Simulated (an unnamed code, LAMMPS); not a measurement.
# Settings and their price: Li+ FSI- in diglyme and tetrahydrofuran at 350 K (144 atoms)

Density of this cell: 1.02 g/cm³. The cell holds 144 atoms: 38 C, 18 O, 82 H, 1 N, 2 S, 2 F and 1 Li. Cell: a = 11.565 Å, b = 11.565 Å, c = 11.565 Å, α = 90.0°, β = 90.0°, γ = 90.0°. 3 diglyme, 5 tetrahydrofuran, 1 Li+, 1 FSI- placed at random, at 1.02 g/cm³; overlaps pushed apart, then 10 ps at 550 K with Joung-Cheatham ions (J. Phys. Chem. B 112, 9020 (2008)); MMFF94 bonds, angles, torsions, charges and radii (Halgren, J. Comput. Chem. 17, 490 (1996)) in harmonic and 12-6 forms; charges of ions scaled by 0.8. Snapshot after 30 ps at 350 K and fixed volume.

Geometry: as built.

Reference run: Kohn-Sham DFT, PBE+D3(BJ), PAW (set soft_2), plane waves (unnamed code), cutoff 420 eV, Γ point, fixed occupations.

| Quantity | Value |
| --- | --- |
| r.m.s. force component | 0.976 eV/Å |
| pressure | 2.965 GPa |
| gap (highest filled to lowest empty level) | 3.728 eV |
| SCF cycles | 10 |
| time | 18 s on 4 threads of Arm Neoverse V2, shared host |

**Question.** The same geometry is run again with each of these changes. How far do the results move, and how long does each run take?
- functional HSE06+D3(BJ)
- own harder PAW set (1050 eV)
- functional PBEsol+D3(BJ)
- support functions low
- crystal.symmetry.detect = false and scf.eigensolver.kind = "davidson"

Differences are against the plane-wave reference (Kohn-Sham DFT, PBE+D3(BJ), PAW (set soft_2), plane waves), whose r.m.s. force component is 0.976 eV/Å. Energies are set beside the reference only for runs with its functional, potentials and electron count. Times are for 4 threads of Arm Neoverse V2, shared host. The reference's time includes grids, which some other runs skip.

```csv
run,"Δ force, r.m.s. (meV/Å)",share of r.m.s. force (%),Δ energy (meV/atom),Δ pressure (GPa),Δ gap (eV),cycles,time,host memory (GiB)
reference,-,-,-,-,-,10,18 s,1.9
functional HSE06+D3(BJ),252,25.8,-,-2.46,1.50,17,4.1 min,4.4
own harder PAW set (1050 eV),9.24,0.947,-,0.0195,0.0021,14,95 s,7.0
functional PBEsol+D3(BJ),149,15.3,-,-0.600,0.019,11,17 s,1.9
support functions low,5.87,0.601,-4.09,-0.0234,-8.0e-4,13,2.2 min,3.6
crystal.symmetry.detect = false and scf.eigensolver.kind = "davidson",0.008,8.0e-4,-,0,0,10,35 s,1.9
```

Among the changes of functional, dispersion, potentials or spin set against this reference, functional HSE06+D3(BJ) moves the forces most, by 252 meV/Å r.m.s. (26 %). Among numerical settings the force difference runs from 0.008 meV/Å (crystal.symmetry.detect = false and scf.eigensolver.kind = "davidson") to 5.9 meV/Å (support functions low). At 144 atoms the run with support functions low takes roughly 7.6 times the time of plane waves (whose run also made extra analyses, so the like-for-like ratio is larger), in 13 SCF cycles against 10. Differences between support functions and plane waves include what basis error the plane-wave run still has. The gap changes by +1.50 eV with HSE06 (besides, the parameters of the dispersion term change with the functional). 

[Logs are printed without paths, hosts, clocks, repeated set-up lines and the standing remarks that a program may print on its own settings, such as how far it seeks lower states.]

[Hosts, paths, dates, database ids (printed as entryN), source tags and the programs' standing remarks are cut or masked in the printed files.]

[The MMFF94 radii named for the starting cell were scaled by 0.96; in molecules described by MMFF94, hydrogen bound to N, O or S took a small fixed 12-6 site in their place.]
